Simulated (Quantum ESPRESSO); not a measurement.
**Magnetic state of TmBi from several starts**

Aim: find out which collinear order of TmBi costs least.

Calculated with Quantum ESPRESSO 7.5; PBE with U = 7.5 eV on Tm f (atomic projectors); plane waves with SSSP 1.3 efficiency PBE potentials, no spin-orbit coupling.

### Step 1. Set-up

It takes space group Fm-3m (No. 225, cubic). The conventional cell has a = 6.240 Å, b = 6.240 Å, c = 6.240 Å, α = 90.00°, β = 90.00°, γ = 90.00°. Nearest to Tm lie 6 Bi at 3.12 Å. Nearest to Bi lie 6 Tm at 3.12 Å. Farther neighbours are not listed.

The cell comes from Materials Project 2023-11-01, a database of computed structures, and need not be the stable phase.

### Step 2. Run 1, typed as ferro +

The signs are those of the starting moments on the seeded atoms, the atoms that are given a moment.

pw.in

```
&CONTROL
  calculation = 'scf'
  prefix = 'pwscf'
  outdir = './tmp'
  pseudo_dir = './pseudo'
  disk_io = 'nowf'
/
&SYSTEM
  ibrav = 0
  nat = 2
  ntyp = 2
  ecutwfc = 50
  ecutrho = 400
  nbnd = 27
  occupations = 'smearing'
  smearing = 'mp'
  degauss = 0.01469973
  nspin = 2
  starting_magnetization(1) = 0.087
  starting_magnetization(2) = 0
/
&ELECTRONS
  conv_thr = 4d-09
  electron_maxstep = 150
  mixing_beta = 0.3
/
ATOMIC_SPECIES
Tm    168.9342 Tm.paw.z_23.atompaw.wentzcovitch.v1.2.upf
Bi    208.9804 Bi_pbe_v1.uspp.F.UPF
CELL_PARAMETERS angstrom
   0.0000000000    3.1200419757    3.1200419757
   3.1200419757    0.0000000000    3.1200419757
   3.1200419757    3.1200419757    0.0000000000
ATOMIC_POSITIONS crystal
Tm      0.5000000000    0.5000000000    0.5000000000
Bi      0.0000000000    0.0000000000    0.0000000000
K_POINTS automatic
8 8 8 0 0 0
HUBBARD {atomic}
U Tm-4f 7.5000
```

The run is started by

```console
OMP_NUM_THREADS=1 mpirun -n 4 pw.x -nk 4 -in pw.in > pw.out
```

Log:

```text
Program PWSCF v.7.5 starts

     file Tm.paw.z_23.atompaw.wentzcovitch.v1.2.upf: wavefunction(s)  6S 0P 5D 0D 4F 0F renormalized
     Message from routine setup:
     using ibrav=0 with symmetry is DISCOURAGED, use correct ibrav instead

     K-points division:     npool     =       4
     Subspace diagonalization in iterative solution of the eigenvalue problem:

     G-vector sticks info
     --------------------
     sticks:   dense  smooth     PW     G-vecs:    dense   smooth      PW
     Sum        1915     955    295                55369    19603    3215

     Using Slab Decomposition

     bravais-lattice index     =            0
     lattice parameter (alat)  =       8.3382  a.u.
     unit-cell volume          =     409.9283 (a.u.)^3
     number of atoms/cell      =            2
     number of atomic types    =            2
     number of electrons       =        38.00
     number of Kohn-Sham states=           27
     kinetic-energy cutoff     =      50.0000  Ry
     charge density cutoff     =     400.0000  Ry
     scf convergence threshold =      4.0E-09
     mixing beta               =       0.3000
     number of iterations used =            8  plain     mixing
     Exchange-correlation= SLA  PW   PBE  PBE
                           (   1   4   3   4   0   0   0)
     Hubbard projectors: atomic
     Hubbard parameters of DFT+U (Dudarev formulation) in eV:
     U(Tm-4f) =  7.5000

     Internal variables: lda_plus_u =T, lda_plus_u_kind = 0

     Internal variables: orbital_resolved =F, hub_pot_fix =F, apply_U = F

     celldm(1)=   8.338238  celldm(2)=   0.000000  celldm(3)=   0.000000
     celldm(4)=   0.000000  celldm(5)=   0.000000  celldm(6)=   0.000000

     crystal axes: (cart. coord. in units of alat)
               a(1) = (   0.000000   0.707107   0.707107 )
               a(2) = (   0.707107   0.000000   0.707107 )
               a(3) = (   0.707107   0.707107   0.000000 )

     reciprocal axes: (cart. coord. in units 2 pi/alat)
               b(1) = ( -0.707107  0.707107  0.707107 )
               b(2) = (  0.707107 -0.707107  0.707107 )
               b(3) = (  0.707107  0.707107 -0.707107 )

     PseudoPot. # 1 for Tm read from file:
     Tm.paw.z_23.atompaw.wentzcovitch.v1.2.upf
     Pseudo is Projector augmented-wave + core cor, Zval = 23.0
     Generated using ATOMPAW code
     Shape of augmentation charge: BESSEL
     Using radial grid of 1116 points,  8 beta functions with:
                l(1) =   0
                l(2) =   0
                l(3) =   1
                l(4) =   1
                l(5) =   2
                l(6) =   2
                l(7) =   3
                l(8) =   3
     Q(r) pseudized with 0 coefficients

     PseudoPot. # 2 for Bi read from file:
     Bi_pbe_v1.uspp.F.UPF
     Pseudo is Ultrasoft + core correction, Zval = 15.0
     Generated by new atomic code, or converted to UPF format
     Using radial grid of  899 points,  6 beta functions with:
                l(1) =   0
                l(2) =   0
                l(3) =   1
                l(4) =   1
                l(5) =   2
                l(6) =   2
     Q(r) pseudized with  6 coefficients,  rinner =    1.000   1.000   1.000
                                                       1.000   1.000

     atomic species   valence    mass     pseudopotential
     Tm               23.00   168.93420     Tm( 1.00)
     Bi               15.00   208.98040     Bi( 1.00)

     Starting magnetic structure
     atomic species   magnetization
     Tm              0.087
     Bi              0.000

     48 Sym. Ops., with inversion, found

   Cartesian axes

     site n.     atom                  positions (alat units)
         1        Tm     tau(   1) = (   0.7071068   0.7071068   0.7071068  )
         2        Bi     tau(   2) = (   0.0000000   0.0000000   0.0000000  )

     number of k points=    29  Methfessel-Paxton smearing, width (Ry)=  0.0147
                       cart. coord. in units 2pi/alat
        k(    1) = (   0.0000000   0.0000000   0.0000000), wk =   0.0019531
        k(    2) = (   0.0883883   0.0883883  -0.0883883), wk =   0.0156250
        k(    3) = (   0.1767767   0.1767767  -0.1767767), wk =   0.0156250
        k(    4) = (   0.2651650   0.2651650  -0.2651650), wk =   0.0156250
        k(    5) = (  -0.3535534  -0.3535534   0.3535534), wk =   0.0078125
        [... 24 further k-points ...]

     Dense  grid:    55369 G-vectors     FFT dimensions: (  54,  54,  54)

     Smooth grid:    19603 G-vectors     FFT dimensions: (  40,  40,  40)

     Generating pointlists ...
     new r_m :   0.2917 (alat units)  2.4321 (a.u.) for type    1
     new r_m :   0.2917 (alat units)  2.4321 (a.u.) for type    2

     Initial potential from superposition of free atoms

     starting charge      36.9956, renormalised to      38.0000

     negative rho (up, down):  2.143E-02 2.146E-02

     STARTING HUBBARD OCCUPATIONS:

     =================== HUBBARD OCCUPATIONS ===================
     ------------------------ ATOM    1 ------------------------
     Tr[ns(  1)] (up, down, total) =   7.00000  5.00000 12.00000
     Atomic magnetic moment for atom   1 =   2.00000
     [... lines left out ...]
     Number of occupied Hubbard levels =   12.0000

     Atomic wfc used for Hubbard projectors are NOT orthogonalized

     Starting wfcs are   41 randomized atomic wfcs
     Checking if some PAW data can be deallocated...

     Self-consistent Calculation

     iteration #  1     ecut=    50.00 Ry     beta= 0.30
     Davidson diagonalization with overlap
     ethr =  1.00E-02,  avg # of iterations =  5.3

     =================== HUBBARD OCCUPATIONS ===================
     ------------------------ ATOM    1 ------------------------
     Tr[ns(  1)] (up, down, total) =   6.98157  4.67327 11.65484
     Atomic magnetic moment for atom   1 =   2.30830
     [... lines left out ...]
     Number of occupied Hubbard levels =   11.6548

     negative rho (up, down):  2.179E-02 2.184E-02

     total energy              =   -1130.85110986 Ry
     estimated scf accuracy    <       1.46000697 Ry

     total magnetization       =     2.28 Bohr mag/cell
     absolute magnetization    =     2.40 Bohr mag/cell

     iteration #  2     ecut=    50.00 Ry     beta= 0.30
     Davidson diagonalization with overlap
     ethr =  3.84E-03,  avg # of iterations =  2.1

     negative rho (up, down):  2.167E-02 2.166E-02

     total energy              =   -1131.24789711 Ry
     estimated scf accuracy    <       2.44721595 Ry

     total magnetization       =     0.28 Bohr mag/cell
     absolute magnetization    =     0.28 Bohr mag/cell

     iteration #  3     ecut=    50.00 Ry     beta= 0.30
     Davidson diagonalization with overlap
     ethr =  3.84E-03,  avg # of iterations =  2.0

     negative rho (up, down):  2.176E-02 2.173E-02

     total energy              =   -1131.49102865 Ry
     estimated scf accuracy    <       0.19698880 Ry

     total magnetization       =     1.53 Bohr mag/cell
     absolute magnetization    =     1.53 Bohr mag/cell

     [... further iterations left out ...]

     iteration # 15     ecut=    50.00 Ry     beta= 0.30
     Davidson diagonalization with overlap
     ethr =  8.60E-10,  avg # of iterations =  2.6

     negative rho (up, down):  2.264E-02 2.258E-02

     total energy              =   -1131.64859015 Ry
     estimated scf accuracy    <       0.00000008 Ry

     total magnetization       =     1.11 Bohr mag/cell
     absolute magnetization    =     1.12 Bohr mag/cell

     iteration # 16     ecut=    50.00 Ry     beta= 0.30
     Davidson diagonalization with overlap
     ethr =  1.98E-10,  avg # of iterations =  3.4

     negative rho (up, down):  2.264E-02 2.258E-02

     total energy              =   -1131.64859018 Ry
     estimated scf accuracy    <          6.7E-09 Ry

     total magnetization       =     1.11 Bohr mag/cell
     absolute magnetization    =     1.12 Bohr mag/cell

     iteration # 17     ecut=    50.00 Ry     beta= 0.30
     Davidson diagonalization with overlap
     ethr =  1.75E-11,  avg # of iterations =  3.5

     negative rho (up, down):  2.264E-02 2.258E-02

     total energy              =   -1131.64859018 Ry
     estimated scf accuracy    <          5.1E-09 Ry

     total magnetization       =     1.11 Bohr mag/cell
     absolute magnetization    =     1.12 Bohr mag/cell

     iteration # 18     ecut=    50.00 Ry     beta= 0.30
     Davidson diagonalization with overlap
     ethr =  1.34E-11,  avg # of iterations =  2.0

     negative rho (up, down):  2.264E-02 2.258E-02

     Magnetic moment per site  (integrated on atomic sphere of radius R)
     atom   1 (R=0.292)  charge= 21.2029  magn=  1.0729
     atom   2 (R=0.292)  charge= 13.1221  magn=  0.0103

     End of self-consistent calculation

     =================== HUBBARD OCCUPATIONS ===================
     ------------------------ ATOM    1 ------------------------
     Tr[ns(  1)] (up, down, total) =   6.95872  5.89565 12.85437
     Atomic magnetic moment for atom   1 =   1.06308
     [... lines left out ...]
     Number of occupied Hubbard levels =   12.8544

     [... lines left out ...]
     the Fermi energy is    11.6362 ev

!    total energy              =   -1131.64859018 Ry
     estimated scf accuracy    <          1.4E-10 Ry
     smearing contrib. (-TS)   =       0.00005885 Ry
     internal energy E=F+TS    =   -1131.64864903 Ry

     The total energy is F=E-TS. E is the sum of the following terms:
     one-electron contribution =    -376.28767423 Ry
     hartree contribution      =     189.18812417 Ry
     xc contribution           =    -100.51589433 Ry
     ewald contribution        =    -356.92706652 Ry
     Hubbard energy            =       0.03937864 Ry
     one-center paw contrib.   =    -487.14551676 Ry

     total magnetization       =     1.11 Bohr mag/cell
     absolute magnetization    =     1.12 Bohr mag/cell

     convergence has been achieved in  18 iterations

=------------------------------------------------------------------------------=
   JOB DONE.
=------------------------------------------------------------------------------=
```

Run time: 55 s. Hardware: 4 MPI ranks of Arm Neoverse V1, shared host; peak memory 0.95 GiB.

Spin moment in the atom's sphere by atom:

```csv
atom,spin moment in the atom's sphere (μB)
Tm1,1.07
Bi2,0.01
```

This step gave:

```yaml
smearing_term_ts: -8.01e-4 eV
magnetization: 1.106 μB
absolute_magnetization: 1.118 μB
final_state: ferromagnetic
```

[end of part 1 of 2]

[Logs and program files are shortened in this print: banners, set-up blocks, solver, clock and traceback lines can be left out without a mark of their own.]

[Logs are printed without paths, hosts, clocks, repeated set-up lines and the standing remarks that a program may print on its own settings, such as how far it seeks lower states.]

[Hosts, paths, dates, database ids (printed as entryN), source tags and the programs' standing remarks are cut or masked in the printed files.]

[Where a cell is said to come from a database of computed structures, the database is the Materials Project.]
